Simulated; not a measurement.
## RbVF3: which magnetic order is lowest

Does RbVF3 prefer parallel or opposed moments?

Method: PBEsol with U = 3.2 eV on V d; plane-wave spin-polarised DFT, collinear, default PAW files, self-consistent single point.

Report form: the programs' logs are mostly left out.

## Step 1: The structure

It takes space group Pm-3m (No. 221, cubic). Conventional cell: a = 4.182 Å, b = 4.182 Å, c = 4.182 Å, α = 90.00°, β = 90.00°, γ = 90.00°. Rb has 12 F at 2.96 Å nearest. Nearest to V lie 6 F at 2.09 Å. Nearest to F lie 2 V at 2.09 Å and 4 Rb at 2.96 Å. Farther neighbours and most contacts between anions are not listed.

## Step 2: Run 1 (ferro +)

A self-consistent run from these starting moments shows which magnetic state they lead to.

All moments start parallel, the simplest order.

Contents of input.yaml:

```yaml
crystal:
  lattice:
    - [4.182, 0.0, 0.0]
    - [0.0, 4.182, 0.0]
    - [0.0, 0.0, 4.182]
  atoms:
    - { symbol: Rb, position: [0.0, 0.0, 0.0] }
    - { symbol: V, position: [0.5, 0.5, 0.5], spin: 2.0 }
    - { symbol: F, position: [0.5, 0.5, 0.0] }
    - { symbol: F, position: [0.0, 0.5, 0.5] }
    - { symbol: F, position: [0.5, 0.0, 0.5] }
magnetization:
  spin_polarized: true
kpoints:
  mp_grid: { grid: [8, 8, 8] }
hamiltonian:
  xc: pbesol
  hubbard:
    sites: [{ species: V, l: d, u_eff: 3.2 }]
    projectors: ortho-atomic
scf:
  occupations: { method: fermi_dirac, width: 0.1 }
checkpoint:
  write: ground.run
  compress: false
  write_wavefunctions: false
  write_every: 100000
```

On the command line:

```bash
$ dft run input.yaml --threads 4 --pin off --max-ram 8192MiB --backend cpu --events-out ev --progress --plain --runs-dir out
```

Elapsed: 3.7 s, on 4 threads of Arm Neoverse V2, shared host; peak memory 0.44 GiB.

Site moment by atom:

| atom | site moment (μB) |
| --- | --- |
| Rb1 | 0.00 |
| V2 | 2.25 |
| F3 | 0.02 |
| F4 | 0.02 |
| F5 | 0.02 |

The run ends ferromagnetic, with moments up to 2.25 μB.

## Step 3: Start 2: antiferro q=(1/2,1/2,1/2) +−

Wavevectors q are in fractions of the reciprocal vectors of the first cell as typed.

Now an order with opposed moments, at the same cutoff and smearing.

To compare like with like, the orbital state of the lowest run so far is carried over.

The cell is doubled to 10 atoms to hold this order.

Contents of input.yaml:

```yaml
crystal:
  lattice:
    - [8.364, 0.0, 0.0]
    - [4.182, 4.182, 0.0]
    - [4.182, 0.0, 4.182]
  atoms:
    - { symbol: Rb, position: [0.0, 0.0, 0.0] }
    - { symbol: Rb, position: [0.5, 0.0, 0.0] }
    - { symbol: V, position: [0.75, 0.5, 0.5], spin: 2.0 }
    - { symbol: V, position: [0.25, 0.5, 0.5], spin: -2.0 }
    - { symbol: F, position: [0.0, 0.5, 0.0] }
    - { symbol: F, position: [0.5, 0.5, 0.0] }
    - { symbol: F, position: [0.5, 0.5, 0.5] }
    - { symbol: F, position: [0.0, 0.5, 0.5] }
    - { symbol: F, position: [0.0, 0.0, 0.5] }
    - { symbol: F, position: [0.5, 0.0, 0.5] }
magnetization:
  spin_polarized: true
kpoints:
  mp_grid: { grid: [4, 8, 8] }
hamiltonian:
  xc: pbesol
  hubbard:
    occupation_matrices:
      a1_more:
        matrix:
          - [0.1118, 0.0, 0.0, 0.0, 0.0]
          - [0.0, 0.9967, 0.0, 0.0, 0.0]
          - [0.0, 0.0, 0.9967, 0.0, 0.0]
          - [0.0, 0.0, 0.0, 0.1118, 0.0]
          - [0.0, 0.0, 0.0, 0.0, 0.9967]
      a1_less:
        matrix:
          - [0.094, 0.0, 0.0, 0.0, 0.0]
          - [0.0, 0.0355, 0.0, 0.0, 0.0]
          - [0.0, 0.0, 0.0355, 0.0, 0.0]
          - [0.0, 0.0, 0.0, 0.094, 0.0]
          - [0.0, 0.0, 0.0, 0.0, 0.0355]
    sites:
      - { site: 2, l: d, u_eff: 3.2, starting_ns: [{ spin: up, occupation_matrix: a1_more }, { spin: down, occupation_matrix: a1_less }] }
      - { site: 3, l: d, u_eff: 3.2, starting_ns: [{ spin: up, occupation_matrix: a1_less }, { spin: down, occupation_matrix: a1_more }] }
    projectors: ortho-atomic
scf:
  occupations: { method: fermi_dirac, width: 0.1 }
  lower_state_search: "off"
checkpoint:
  write: ground.run
  compress: false
  write_wavefunctions: false
  write_every: 100000
```

It took 3.3 s on 4 threads; peak memory 0.72 GiB; 12 s of CPU time.

Site moment by atom:

| atom | site moment (μB) |
| --- | --- |
| Rb1 | 0.00 |
| Rb2 | 0.00 |
| V3 | 2.25 |
| V4 | -2.25 |
| F5 | 0.00 |
| F6 | 0.00 |
| F7 | 0.00 |
| F8 | 0.00 |
| F9 | 0.00 |
| F10 | 0.00 |

The run ends antiferromagnetic, with moments up to 2.25 μB, 6.55 meV an atom below the first run in free energy.

## Step 4: Run 3 (antiferro q=(0,1/2,1/2) +−)

The density is converged from the given moments; the state reached depends on that start.

The shells start from the occupation matrices of the lowest run so far, in the hope that the orders share one orbital state.

The cell is doubled to 10 atoms to hold this order.

This run holds the same structure in another cell (a 8.364 → 4.182 Å, b 5.914 → 8.364 Å, α 60.0 → 45.0°, β 45.0 → 90.0°, γ 45.0 → 90.0°).

Contents of input.yaml:

```yaml
crystal:
  lattice:
    - [4.182, 0.0, 0.0]
    - [0.0, 8.364, 0.0]
    - [0.0, 4.182, 4.182]
  atoms:
    - { symbol: Rb, position: [0.0, 0.0, 0.0] }
    - { symbol: Rb, position: [0.0, 0.5, 0.0] }
    - { symbol: V, position: [0.5, 0.0, 0.5], spin: 2.0 }
    - { symbol: V, position: [0.5, 0.5, 0.5], spin: -2.0 }
    - { symbol: F, position: [0.5, 0.25, 0.0] }
    - { symbol: F, position: [0.5, 0.75, 0.0] }
    - { symbol: F, position: [0.0, 0.0, 0.5] }
    - { symbol: F, position: [0.0, 0.5, 0.5] }
    - { symbol: F, position: [0.5, 0.75, 0.5] }
    - { symbol: F, position: [0.5, 0.25, 0.5] }
magnetization:
  spin_polarized: true
kpoints:
  mp_grid: { grid: [8, 4, 8] }
hamiltonian:
  xc: pbesol
  hubbard:
    occupation_matrices:
      a1_more:
        matrix:
          - [0.1142, 0.0, 0.0, 0.0, 0.0]
          - [0.0, 0.9955, 0.0, 0.0, 0.0]
          - [0.0, 0.0, 0.9955, 0.0, 0.0]
          - [0.0, 0.0, 0.0, 0.1142, 0.0]
          - [0.0, 0.0, 0.0, 0.0, 0.9955]
      a1_less:
        matrix:
          - [0.0921, 0.0, 0.0, 0.0, 0.0]
          - [0.0, 0.0385, 0.0, 0.0, 0.0]
          - [0.0, 0.0, 0.0385, 0.0, 0.0]
          - [0.0, 0.0, 0.0, 0.0921, 0.0]
          - [0.0, 0.0, 0.0, 0.0, 0.0385]
    sites:
      - { site: 2, l: d, u_eff: 3.2, starting_ns: [{ spin: up, occupation_matrix: a1_more }, { spin: down, occupation_matrix: a1_less }] }
      - { site: 3, l: d, u_eff: 3.2, starting_ns: [{ spin: up, occupation_matrix: a1_less }, { spin: down, occupation_matrix: a1_more }] }
    projectors: ortho-atomic
scf:
  occupations: { method: fermi_dirac, width: 0.1 }
  lower_state_search: "off"
checkpoint:
  write: ground.run
  compress: false
  write_wavefunctions: false
  write_every: 100000
```

Run time: 8.3 s. Hardware: 4 threads; peak memory 0.91 GiB.

Site moment by atom:

| atom | site moment (μB) |
| --- | --- |
| Rb1 | 0.00 |
| Rb2 | 0.00 |
| V3 | 2.25 |
| V4 | -2.25 |
| F5 | 0.00 |
| F6 | 0.00 |
| F7 | 0.02 |
| F8 | -0.02 |
| F9 | 0.00 |
| F10 | 0.00 |

The run ends antiferromagnetic, with moments up to 2.25 μB, 4.37 meV an atom below the first run in free energy.

## Step 5: Start 4: antiferro q=(0,0,1/2) +−

The shells start from the occupation matrices of the lowest run so far, in the hope that the orders share one orbital state.

This order needs a doubled cell of 10 atoms.

This run holds the same structure in another cell (b 8.364 → 4.182 Å, c 5.914 → 8.364 Å, α 45.0 → 90.0°).

input.yaml, the sections that differ from step 4:

```yaml
crystal:
  lattice:
    - [4.182, 0.0, 0.0]
    - [0.0, 4.182, 0.0]
    - [0.0, 0.0, 8.364]
  atoms:
    - { symbol: Rb, position: [0.0, 0.0, 0.0] }
    - { symbol: Rb, position: [0.0, 0.0, 0.5] }
    - { symbol: V, position: [0.5, 0.5, 0.25], spin: 2.0 }
    - { symbol: V, position: [0.5, 0.5, 0.75], spin: -2.0 }
    - { symbol: F, position: [0.5, 0.5, 0.0] }
    - { symbol: F, position: [0.5, 0.5, 0.5] }
    - { symbol: F, position: [0.0, 0.5, 0.25] }
    - { symbol: F, position: [0.0, 0.5, 0.75] }
    - { symbol: F, position: [0.5, 0.0, 0.25] }
    - { symbol: F, position: [0.5, 0.0, 0.75] }
kpoints:
  mp_grid: { grid: [8, 8, 4] }
# magnetization, hamiltonian, scf, checkpoint: as in step 4
```

It took 8.6 s on 4 threads; peak memory 0.9 GiB; 33 s of CPU time.

The run ends antiferromagnetic, with moments up to 2.25 μB, 2.18 meV an atom below the first run in free energy.

## Step 6: Order 5, typed as ferro +

An open shell under U can end in several orbital states, so this order is run again from the occupation matrices of the lowest run so far.

Contents of input.yaml:

```yaml
crystal:
  lattice:
    - [4.182, 0.0, 0.0]
    - [0.0, 4.182, 0.0]
    - [0.0, 0.0, 4.182]
  atoms:
    - { symbol: Rb, position: [0.0, 0.0, 0.0] }
    - { symbol: V, position: [0.5, 0.5, 0.5], spin: 2.0 }
    - { symbol: F, position: [0.5, 0.5, 0.0] }
    - { symbol: F, position: [0.0, 0.5, 0.5] }
    - { symbol: F, position: [0.5, 0.0, 0.5] }
magnetization:
  spin_polarized: true
kpoints:
  mp_grid: { grid: [8, 8, 8] }
hamiltonian:
  xc: pbesol
  hubbard:
    occupation_matrices:
      a1_more:
        matrix:
          - [0.1142, 0.0, 0.0, 0.0, 0.0]
          - [0.0, 0.9955, 0.0, 0.0, 0.0]
          - [0.0, 0.0, 0.9955, 0.0, 0.0]
          - [0.0, 0.0, 0.0, 0.1142, 0.0]
          - [0.0, 0.0, 0.0, 0.0, 0.9955]
      a1_less:
        matrix:
          - [0.0921, 0.0, 0.0, 0.0, 0.0]
          - [0.0, 0.0385, 0.0, 0.0, 0.0]
          - [0.0, 0.0, 0.0385, 0.0, 0.0]
          - [0.0, 0.0, 0.0, 0.0921, 0.0]
          - [0.0, 0.0, 0.0, 0.0, 0.0385]
    sites:
      - { site: 1, l: d, u_eff: 3.2, starting_ns: [{ spin: up, occupation_matrix: a1_more }, { spin: down, occupation_matrix: a1_less }] }
    projectors: ortho-atomic
scf:
  occupations: { method: fermi_dirac, width: 0.1 }
  lower_state_search: "off"
checkpoint:
  write: ground.run
  compress: false
  write_wavefunctions: false
  write_every: 100000
```

Run time: 2.6 s. Hardware: 4 threads; peak memory 0.44 GiB; 9.4 s of CPU time.

The run ends ferromagnetic, with moments up to 2.25 μB.

It ends on the same state as the earlier run of this order.

## Step 7: The states side by side

Lowest of the starts tried; no proof of the ground state. Ranking, by row:

| typed order | final state | order kept | energy over the lowest (meV an atom) | energy (meV a magnetic atom) | largest moment (μB) | net moment (μB a cell) | atoms |
| --- | --- | --- | --- | --- | --- | --- | --- |
| antiferro q=(1/2,1/2,1/2) +- | antiferromagnetic | yes | 0 | 0 | 2.247 | 0 | 10 |
| antiferro q=(0,1/2,1/2) +- | antiferromagnetic | yes | 2.178 | 10.89 | 2.248 | 0 | 10 |
| antiferro q=(0,0,1/2) +- | antiferromagnetic | yes | 4.368 | 21.84 | 2.249 | 0 | 10 |
| ferro + | ferromagnetic | yes | 6.551 | 32.75 | 2.25 | 3 | 5 |

## Step 8: Against a Heisenberg model

Couplings from a run on the lowest state (constrained moments), for some of the shells:

| pair | distance (Å) | mean J (meV) | range within the shell (meV) |
| --- | --- | --- | --- |
| V–V | 4.18 | -2.79 | 0 |
| V–V | 5.91 | 0.00392 | 0 |
| V–V | 7.24 | -0.00223 | 0 |
| V–V | 8.36 | 6.2e-4 | 0 |
| V–V | 9.35 | 5.0e-5 | 0 |

With E = −Σ J e·e over ordered pairs, summed pair by pair out to 10.24 Å, the orders cost (meV a magnetic atom):

| typed order | self-consistent | from the couplings |
| --- | --- | --- |
| antiferro q=(1/2,1/2,1/2) +- | 0.0 | 0.0 |
| antiferro q=(0,1/2,1/2) +- | 10.9 | 11.3 |
| antiferro q=(0,0,1/2) +- | 21.8 | 22.4 |
| ferro + | 32.8 | 33.5 |

## Step 9: Summary of results

| Item | Value |
| --- | --- |
| lowest state found | antiferromagnetic (typed antiferro q=(1/2,1/2,1/2) +−) |
| largest site moment in that state | 2.25 μB |
| net moment a cell in that state | 0 μB |
| next state | antiferromagnetic, 10.9 meV a magnetic atom higher |

In words: Of the runs that finished, the antiferromagnetic state from the start «antiferro q=(1/2,1/2,1/2) +−» lies lowest, with moments up to 2.25 μB, 11 meV a magnetic atom below the next, another antiferromagnetic state. The moments on V change by no more than 1 % between the orders, so they keep their size. The couplings rank the orders as the self-consistent runs do; the largest miss is 0.765 meV, on an order at 32.8 meV.

**Limits.** Only the starts of this study were tried; further patterns, canted and longer-period orders are not in the ranking. The cell is a database entry; whether it is the phase that this substance takes at low temperature was not checked, so the results belong to this structure alone. The program's own search for lower states was off in the run that this rests on.

[Logs and program files are shortened in this print: banners, set-up blocks, solver, clock and traceback lines can be left out without a mark of their own.]

[Logs are printed without paths, hosts, clocks, repeated set-up lines and the standing remarks that a program may print on its own settings, such as how far it seeks lower states.]

[Hosts, paths, dates, database ids (printed as entryN), source tags and the programs' standing remarks are cut or masked in the printed files.]

[Where a cell is said to come from a database of computed structures, the database is the Materials Project.]
